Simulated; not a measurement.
# Levels of theory for the phonons of MoP (P-6m2), part 3 of 3

Aim: how much do the phonons of MoP (P-6m2) hang on the functional and the potentials, and what does each cost?

DFT PBEsol, scalar-relativistic, plane waves, PAW; PAW set soft_1 (the session's first sound run).

So far, highest optical mode at the zone centre (no LO-TO term) (cm⁻¹): step 4 (phonons at this level, level PBEsol, PAW; PAW set soft 1) 411; step 6 (LDA, PAW; PAW set soft_1, cell volume -1.5 %) 416; step 8 (PBE, PAW; PAW set soft_1, cell volume +2.8 %) 397.

### 9. Relaxation at the next level, level PBE+D3(BJ), PAW; PAW set soft 1, dispersion d3bj

PBE is the common GGA; it tends to give cells a little large. A dispersion correction is added, which pulls weakly bound parts together and so changes the cell and the soft modes. The cell is relaxed at this level first, starting from the base cell; the level goes from PBEsol, PAW; PAW set soft_1 to PBE+D3(BJ), PAW; PAW set soft_1. More than one thing changes, so a shift can't be laid on one alone.

This step: DFT PBE+D3(BJ), scalar-relativistic, plane waves, PAW; PAW set soft_1.

input.yaml reads:

```yaml
crystal:
  lattice:
    - [3.206500882, 0.0, 0.0]
    - [-1.603250441, 2.776911221, 0.0]
    - [0.0, 0.0, 3.1737431056]
  atoms:
    - { symbol: Mo, position: [0.0, 0.0, 0.0] }
    - { symbol: P, position: [0.3333333333, 0.6666666667, 0.5] }
kpoints:
  mp_grid: { grid: [15, 15, 16] }
hamiltonian:
  xc: pbe
  dispersion: d3bj
  pseudopotentials: { kind: paw, paw: { folder: soft_1 } }
scf:
  occupations: { method: methfessel_paxton, width: 0.2 }
output:
  forces: true
  stress: true
  eigenvalues: true
  write_density: true
  write_potential: true
  elf: true
  volumetric_format: npy
relax:
  adjacent_minimum: "off"
  f_tol: 0.001
  max_steps: 60
  cell: { stress_tol: 0.01 }
```

The run is started by

```
$ dft run input.yaml --threads 8 --pin off --max-ram 16384MiB --backend cpu --events-out ev --progress --plain --runs-dir out
```

Numbers of over 12 decimals in the logs are rounded to 6 here.

Output:

```text
[...]
Crystal: 2 atoms, lattice volume = 28.260 Å³
Basis set: ecut = 420 eV, 551 PW (Γ), exchange–correlation on 48×48×48 points (8 copies of the dense FFT grid, shifted against one another)
Bands: 14, of which v1, the nominal top of the filled ones, is band 10 counted from 1 (9 counted from 0)
Symmetry: 12 space group operations
[...]
k-points: 243 of 3600 (time reversal used)
[...]
k-point 242: bands = [... 6 lower, 11.8816, 14.3928, 16.2940, 19.2545, 21.1079, 21.9980, 22.0139, 22.7272]
--- Relaxed structure (5 steps of the walk, 5 accepted, 1 SCFs on fresh bases) ---
[...]
cell:  # Å, volume = 28.1347 Å³
    - [3.198796, 0, 0.0]
    - [-1.599398, 2.770238, 0.0]
    - [0.0, 0.0, 3.174966]
  atoms:
    - { symbol: Mo, position: [0, -3.700743415524894e-17, 0.0] }
    - { symbol: P, position: [0.333333, 0.666667, 0.5] }
[key lines of the parts left out:]
SCF converged after 5 iterations
Free energy (F): -5714.364123 eV
Fermi energy:    17.646070 eV
P = ⅓ Tr σ = 0.0000 GPa (0.000 kbar)
```

Wall time 6.7 s (8 threads of Arm Neoverse V2, shared host); peak memory 0.49 GiB; 49 s of CPU time.

Step by step:

```tsv
step	energy less that of the first step (eV)	largest force component (eV/Å)	pressure (GPa)	volume (Å³)
1	0.0000	0.0000	-0.94	28.26
2	-0.0002	0.0000	0.33	28.08
3	-0.0005	0.0000	-0.06	28.14
4	-0.0005	0.0000	-0.01	28.14
5	-0.0005	0.0000	0.00	28.13
6*	-0.0005	0.0000	0.00	28.13
```

Relaxation steps marked * repeat the geometry before them on a plane-wave basis chosen anew for their cell, so energy and pressure can jump there.

Forces are held to the 12 operations that the run works with; a distortion that breaks them can't arise in this run.

```tsv
conventional cell, symmetrised	before	after	change
a (Å)	3.207	3.199	-0.2 %
b (Å)	3.207	3.199	-0.2 %
c (Å)	3.174	3.175	+0.0 %
volume (Å³/atom)	14.13	14.07	-0.4 %
```

The relaxed structure:

```xyz
2
Lattice="3.1988 0.0000 0.0000 -1.5994 2.7702 0.0000 0.0000 0.0000 3.1750" Properties=species:S:1:pos:R:3 pbc="T T T"
Mo    0.0000    0.0000    0.0000
P     0.0000    1.8468    1.5875
```

The volume is 14.07 Å³/atom, -0.4 % against the base level.

### 10. Phonons at this level, level PBE+D3(BJ), PAW; PAW set soft 1, dispersion d3bj

Phonons at this level's own cell.

input.yaml, the sections that differ from step 9:

```yaml
crystal:
  lattice:
    - [3.1987956624, 0.0, 0.0]
    - [-1.5993978312, 2.7702383052, 0.0]
    - [0.0, 0.0, 3.1749659629]
  atoms:
    - { symbol: Mo, position: [0.0, 0.0, 0.0] }
    - { symbol: P, position: [0.3333333333, 0.6666666667, 0.5] }
output:
  eigenvalues: true
phonons:
  method: dfpt
# kpoints, hamiltonian, scf: as in step 9
# relax: removed
```

Output:

```text
[...]
Crystal: 2 atoms, lattice volume = 28.135 Å³
Basis set: ecut = 420 eV, 551 PW (Γ), exchange–correlation on 48×48×48 points (8 copies of the dense FFT grid, shifted against one another)
Bands: 14, of which v1, the nominal top of the filled ones, is band 10 counted from 1 (9 counted from 0)
Symmetry: 12 space group operations
k-points: 576 of 3600 (irreducible under 4 space group operations, time reversal used)
[...]
ASR residual: 1.675e-5 → 0.000e0 eV/Å²; symmetrization residual: 4.851e-6 eV/Å²
  pairwise dispersion correction: d3bj (s6 = 1.0, s8 = 0.7875, a1 = 0.4289, a2_bohr = 4.4407), with the weights of each atom's references fixed at the reference crystal's, and the forces and stress that the weights' published response gives there kept as a pressure on the atom's counted neighbours (hamiltonian.dispersion)
  ASR residual per site (eV/Å²): 1.67e-5 1.09e-6
  Γ frequencies (cm⁻¹): 0.00 0.00 0.00 414.48 414.48 419.03
[...]
[key lines of the parts left out:]
SCF converged after 9 iterations
Free energy (F): -5714.364123 eV
Fermi energy:    17.646070 eV
```

The job ended after 13 s (8 threads; peak memory 0.89 GiB; 84 s of CPU time).

The highest optical mode at the zone centre (no LO-TO term) is 419.0 cm⁻¹, +7.6 cm⁻¹ against the base run, at a volume -0.4 % from the base. Acoustic zeros apart, the lowest mode solved is real, 414 cm⁻¹.

### 11. The series together

Times are for 8 threads of Arm Neoverse V2, shared host. Results by setting:

```tsv
no.	level	highest optical mode at the zone centre (no LO-TO term) (cm⁻¹)	volume per atom (Å³)	lowest optical zone-centre mode (cm⁻¹)	time	memory (GiB)
1	PBEsol, PAW; PAW set soft_1	411.4	14.13	410.2	13 s	0.90
2	LDA, PAW; PAW set soft_1	416.0	13.92	415.0	12 s	0.87
3	PBE, PAW; PAW set soft_1	397.0	14.53	393.1	13 s	0.91
4	PBE+D3(BJ), PAW; PAW set soft_1	419.0	14.07	414.5	13 s	0.89
```

### 12. The ladder

All rungs together, with their cost.

Cost is the CPU time of the rung's last relaxation and its phonon run. Ladder, by row:

```tsv
level	volume (Å³/atom)	gap on mesh (eV)	highest optical mode at Γ (cm⁻¹)	lowest solved mode, acoustic zeros apart (cm⁻¹)	highest frequency (cm⁻¹)	zero-point energy (eV/cell)	mean ε∞	core-minutes
PBEsol, PAW; PAW set soft_1	14.13	0	411.4	410.2	–	–	–	2
LDA, PAW; PAW set soft_1	13.92	0	416	415	–	–	–	2.1
PBE, PAW; PAW set soft_1	14.53	0	397	393.1	–	–	–	2.2
PBE+D3(BJ), PAW; PAW set soft_1	14.07	0	419	414.5	–	–	–	2.2
```

### 13. Outcome

| Item | Value |
| --- | --- |
| highest optical mode at the zone centre (no LO-TO term), PBEsol, PAW; PAW set soft_1 | 411 cm⁻¹ |
| highest optical mode at the zone centre (no LO-TO term), LDA, PAW; PAW set soft_1 | 416 cm⁻¹ |
| highest optical mode at the zone centre (no LO-TO term), PBE, PAW; PAW set soft_1 | 397 cm⁻¹ |
| highest optical mode at the zone centre (no LO-TO term), PBE+D3(BJ), PAW; PAW set soft_1 | 419 cm⁻¹ |

What this shows: Across the rungs the highest optical mode at the zone centre (no LO-TO term) spans 397 cm⁻¹ (PBE, PAW; PAW set soft_1) to 419 cm⁻¹ (PBE+D3(BJ), PAW; PAW set soft_1), a spread of 5.3 % of the base value, while the cell spans 13.92 (LDA, PAW; PAW set soft_1) to 14.53 Å³/atom (PBE, PAW; PAW set soft_1). The phonon runs cost from 84 s (LDA, PAW; PAW set soft_1) to 86 s (PBE, PAW; PAW set soft_1) of CPU time. The lowest optical mode at Γ spans 393 cm⁻¹ (PBE, PAW; PAW set soft_1) to 415 cm⁻¹ (LDA, PAW; PAW set soft_1). With no gap, or one that is small against the smearing, the frequencies hang on the k mesh and the smearing, most of all near Kohn anomalies. The phonon runs are without spin polarisation, although the cell has an odd electron count. The PAW files were made for PBE and serve the other functionals too. In the phonons the program treats the change of the C6 weights of the dispersion term with coordination only in part. These are harmonic frequencies at zero temperature: anharmonic shifts, linewidths and thermal expansion are left out.

[Logs are printed without paths, hosts, clocks, repeated set-up lines and the standing remarks that a program may print on its own settings, such as how far it seeks lower states.]

[Hosts, paths, dates, database ids (printed as entryN), source tags and the programs' standing remarks are cut or masked in the printed files.]
